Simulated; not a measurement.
# Polarisability and absorbance of two-dimensional GaO (model structure), part 2 of 2

Wanted: the polarisability per area and the absorbance of a GaO (model structure) sheet. The cell was made here by substitution or stacking, whether or not such a phase is known. The cell given below was relaxed beforehand with the program.

DFT, PBE, plane-wave PAW, default files, scalar-relativistic, independent-particle optical response without local fields.

So far. Step 2 (Ground state and bands): There is a gap, 1.60 eV on the path, so no carriers' term is needed. The cell is left with forces up to 0.01 eV/Å after its relaxation.

## Step 4: Static response with local fields

Perturbation theory gives the static response with local fields and the functional's kernel, and it needs no empty bands.

This step: DFT, PBE, plane-wave PAW, default files, scalar-relativistic, static field response by perturbation theory with local fields.

File input.yaml:

```yaml
crystal:
  lattice:
    - [3.0992659771, 0.0, 0.0]
    - [4.6488989657, 2.6840430693, 0.0]
    - [0.0, 0.0, 31.661982814]
  atoms:
    - { symbol: Ga, position: [0.0, 0.0, 0.3656518368] }
    - { symbol: Ga, position: [0.0, 0.0, 0.2865498943] }
    - { symbol: O, position: [0.0, 0.6666666667, 0.3887816234] }
    - { symbol: O, position: [0.0, 0.6666666667, 0.2634201076] }
  periodic: [true, true, false]
kpoints:
  mp_grid: { grid: [17, 17, 1] }
scf:
  occupations: { method: fixed }
hamiltonian:
  xc: pbe
  pseudopotentials: { kind: paw }
dielectric: {}
```

Launch:

```console
dft run input.yaml --threads 4 --pin off --max-ram 8192MiB --backend cpu --events-out ev --progress --plain --runs-dir out
```

Numbers of over 12 decimals in the logs are rounded to 6 here.

Log:

```text
Warning: crystal.symmetry: narrowed to the stabiliser of the run's FFT grids — unitary ops 12 → 6. A dielectric: run reduces its k-points by its symmetry operations and, unless it solves one direction alone, fills in the field directions that it does not solve by them, which is exact only for operations that map its FFT grids onto themselves: under any other, a row that it fills in would bear another direction's share of the grids' error, or an atom's Born charges a like atom's. Excluded: 6 operations. The run can therefore solve more perturbations, solve them on more k-points, or both, and cost more. [rest of the remark cut]
[...]
Crystal: 4 atoms, lattice volume = 263.382 Å³
Basis set: ecut = 420 eV, 5109 PW (Γ), exchange–correlation on 72×72×432 points (8 copies of the dense FFT grid, shifted against one another)
Bands: 23, of which v1, the nominal top of the filled ones, is band 19 counted from 1 (18 counted from 0)
Symmetry: 12 space group operations
k-points: 81 of 289 (irreducible under 2 space group operations, time reversal used)
[...]
SCF iter   1: F=—  HF=-8701.700698 eV  |F-HF|=—  |Δ(HF+E_count)|=         —  Δρ=3.66e-3  dr2=4.34e-2  ethr=1.77e-3  ⟨swp⟩=6.1  Hψ=9221  notcnv=0  defer=152
[...]
SCF iter   9: F=-8701.692865 eV  HF=-8701.692865 eV  |F-HF|=5.28e-11  |Δ(HF+E_count)|=   2.18e-9  Δρ=8.39e-8  dr2=1.88e-11  ethr=1.00e-12  ⟨swp⟩=13.2  Hψ=9001  notcnv=0
SCF 1 converged in 9 iterations: F = -8701.692865 eV  dr2 = 1.88e-11
[...]
DFPT response loops at Γ: preconditioner auto → none (the input reference at scf.mixing.eps_inf says where Resta's filter doesn't serve); β = 0.50; Broyden in place of MSR1
── the response to a field inside a basis, on 18×18×1 k-points: an SCF that follows is theirs, and a resumed run solves both again ──
Bands: 20, of which v1, the nominal top of the filled ones, is band 19 counted from 1 (18 counted from 0)
k-points: 90 of 324 (irreducible under 2 space group operations, time reversal used)
[...]
Eigensolver: Dense (90 Hₖ)
SCF iter   1: F=—  HF=-8701.687653 eV  |F-HF|=—  |Δ(HF+E_count)|=         —  Δρ=2.06e-4  dr2=2.82e-5  ethr=1.00e-1
[...]
SCF iter   4: F=-8701.687662 eV  HF=-8701.687662 eV  |F-HF|=1.41e-8  |Δ(HF+E_count)|=   2.90e-6  Δρ=5.42e-6  dr2=4.30e-8  ethr=2.90e-8
SCF 1 converged in 4 iterations: F = -8701.687662 eV  dr2 = 4.30e-8
[...]
SCF converged after 9 iterations
Free energy (F): -8701.692865 eV
[...]
Internal energy: -8701.692865 eV  (E = F + TS)
E sigma→0 (E₀):  -8701.692865 eV
Fermi energy:    -6.947214 eV
[...]
--- Band table (eV; the first three rows and the last of 81) ---
  k-point 0: bands = [... 15 lower, -8.9159, -8.8780, -8.8780, -7.5197, -5.3388, -2.4168, -0.3005, -0.1655]
  k-point 1: bands = [... 15 lower, -9.0677, -8.9554, -8.9143, -7.4396, -5.1284, -2.2785, -0.2391, -0.0909]
  k-point 2: bands = [... 15 lower, -9.4560, -9.0670, -9.0170, -7.2871, -4.6154, -1.9144, -0.0583, 0.1330]
  k-point 80: bands = [... 15 lower, -10.6572, -10.0607, -9.1664, -6.9510, -2.5826, -1.3195, -0.3179, 1.2022]
--- Dielectric response (ions clamped): 3 representative field directions + reference, inside a basis on a mesh of 324 k-points (Σ response iterations 21) ---
  ε∞ (high-frequency dielectric tensor):
        1.945283     0.000000     0.000000
        0.000000     1.945283     0.000000
        0.000000     0.000000     1.155541
  α∞ (the layer's polarisability for a field applied outside it; Å, Gaussian; ε∞ is over the cell's 31.662 Å):
        2.381717     0.000000     0.000000
        0.000000     2.381717     0.000000
        0.000000     0.000000     0.391897
  Born effective charges Z* (e; rows j = field, columns β = displacement):
    site 0:
         2.44288    0.00000   -0.00000
         0.00000    2.44288    0.00000
         0.00000    0.00000    0.37322
    site 1:
         2.44288    0.00000    0.00000
         0.00000    2.44288   -0.00000
        -0.00000    0.00000    0.37322
    site 2:
        -2.44288   -0.00000   -0.00000
        -0.00000   -2.44288    0.00000
        -0.00000   -0.00000   -0.37322
    site 3:
        -2.44288   -0.00000    0.00000
        -0.00000   -2.44288   -0.00000
         0.00000   -0.00000   -0.37322
  Z* charge neutrality: 4.451e-3 e pre-enforcement
  solved inside a basis spanned on kpoints, on 18×18×1 k-points, its susceptibility summed on 22×18×1: ε∞ is read to err by 4.8e-3, Z* by 1.6e-2 e (field_mesh: kpoints solves on kpoints); Z* is corrected for what the basis lacks
```

Run time: 2.7 min. Hardware: 4 threads of Intel Xeon 6975P-C (Granite Rapids), shared host; peak memory 2.5 GiB; 4.9 min of CPU time.

Read-outs, printed or worked out from the files:

```
static polarisability along x : 2.382 Å
```

Polarisability per area with local fields (Å):

```
2.38 0.00 0.00
0.00 2.38 0.00
0.00 0.00 0.39
```

Diagonal elements. Born, by row:

| atom | Z*xx (e) | Z*yy (e) | Z*zz (e) |
| --- | --- | --- | --- |
| Ga1 | 2.443 | 2.443 | 0.373 |
| Ga2 | 2.443 | 2.443 | 0.373 |
| O3 | -2.443 | -2.443 | -0.373 |
| O4 | -2.443 | -2.443 | -0.373 |

The principal values of the polarisability per area with local fields are 0.39, 2.38 and 2.38 Å.

## Step 5: Outcome

- gap on the path: 1.60 eV
- least direct gap on the path: 2.18 eV
- static polarisability along x: 2.50 Å
- onset (0.5 % absorbance, or the direct gap if higher): 3.11 eV
- strongest absorbance peak: 3.76 eV
- peak absorbance: 18.8 %
- static polarisability along x (static response with local fields): 2.38 Å

**Reading.** At this level (PBE, independent particles) the GaO sheet has a static in-plane polarisability of 2.50 Å (2.38 Å with local fields) and absorbs 0.0 % of green light at normal incidence. The gap is indirect (1.60 eV), so absorption without phonons can begin only at the direct gap of 2.18 eV. The absorbance passes 0.5 % only at 3.11 eV, 0.93 eV above the least direct gap: the lowest transitions are weak or forbidden for this polarisation, or few states take part. In the base run the highest peak of the absorbance is 18.8 % of normally incident light, at 3.76 eV (E ∥ x, up to 12 eV). With local fields and the functional's kernel the static response is 2.38 against 2.50 for independent particles (-5 %). In the base spectrum excitons and phonon-assisted transitions are missing, and so are local fields; PBE gaps are as a rule too small, which pulls the onset down and the polarisability up. In the base run ε includes the program's bounded estimate of what the bands above those summed add. In the base run the cell is 31.7 Å high, and the in-plane polarisability is (ε − 1) times that height over 4π; a run in another cell uses its own height. Besides steps told in other documents, this task had 1 step that the program refused or didn't finish; those not told in a step above aren't shown.

[Logs are printed without paths, hosts, clocks, repeated set-up lines and the standing remarks that a program may print on its own settings, such as how far it seeks lower states.]

[Hosts, paths, dates, database ids (printed as entryN), source tags and the programs' standing remarks are cut or masked in the printed files.]
